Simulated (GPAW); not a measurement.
Two runs on CuI (P6_3mc).

```xyz
4
Lattice="4.3100 0.0000 0.0000 -2.1550 3.7326 0.0000 0.0000 0.0000 7.0900" Properties=species:S:1:pos:R:3 pbc="T T T"
Cu    0.0000    2.4884    0.0000
Cu    2.1550    1.2442    3.5450
I     0.0000    2.4884    2.7297
I     2.1550    1.2442    6.2747
```

The cell and positions come from the Crystallography Open Database and are kept as given unless a step says otherwise. This is not the form that CuI usually takes at ambient conditions. Spin-orbit coupling is left out unless a run names it.

The first (GPAW, G0W0 on LDA, PAW, 3×3×2 mesh, 86 bands, screening to 48 eV, Godby-Needs plasmon pole) moved the gap on the mesh from 0.94 eV to 2.64 eV.

What gap does the second give (GPAW, G0W0 on LDA, PAW, 3×3×2 mesh, 86 bands, screening to 48 eV, full frequency, Hilbert transform)?

2.59 eV, that is −0.05 eV from the first. These two treatments agree here; that need not hold for other pole counts or grids.

These stock PAW sets were not made for GW; the filled d or f shell of I lies in the frozen core, which bears on start and correction.

In the G0W0 run levels were corrected at 1 k point alone, so a gap called «on the mesh» is the least over those, and an edge elsewhere would be missed.

Wall times in the study that this comes from, which may hold more runs than are used here (GPAW, LDA, CuI, 4 atoms, cutoff 600 eV), all on 4 MPI ranks of Arm Neoverse V2, shared host:

| run | k-mesh | bands | screening cutoff | frequencies | wall time |
| --- | --- | --- | --- | --- | --- |
| SCF | 6×6×4 | – | – | – | 10 s |
| states at fixed density | 3×3×2 | 195 | – | – | 48 s |
| G0W0 | 3×3×2 | 86 | 48 eV | plasmon pole | 12 s |
| G0W0 | 3×3×2 | 86 | 48 eV | full frequency | 19 s |

Each time is that of one step. Some steps read the files of earlier runs, which need not all be listed here.

[Paths, hosts, dates, memory and timing lines, banners, echoed tables and standing remarks are left out of the program output.]

[Logs are printed without paths, hosts, clocks, repeated set-up lines and the standing remarks that a program may print on its own settings, such as how far it seeks lower states.]

[Runs of the session that timed out or met a known fault of the program may be left out.]

[Hosts, paths, dates, database ids (printed as entryN), source tags and the programs' standing remarks are cut or masked in the printed files.]
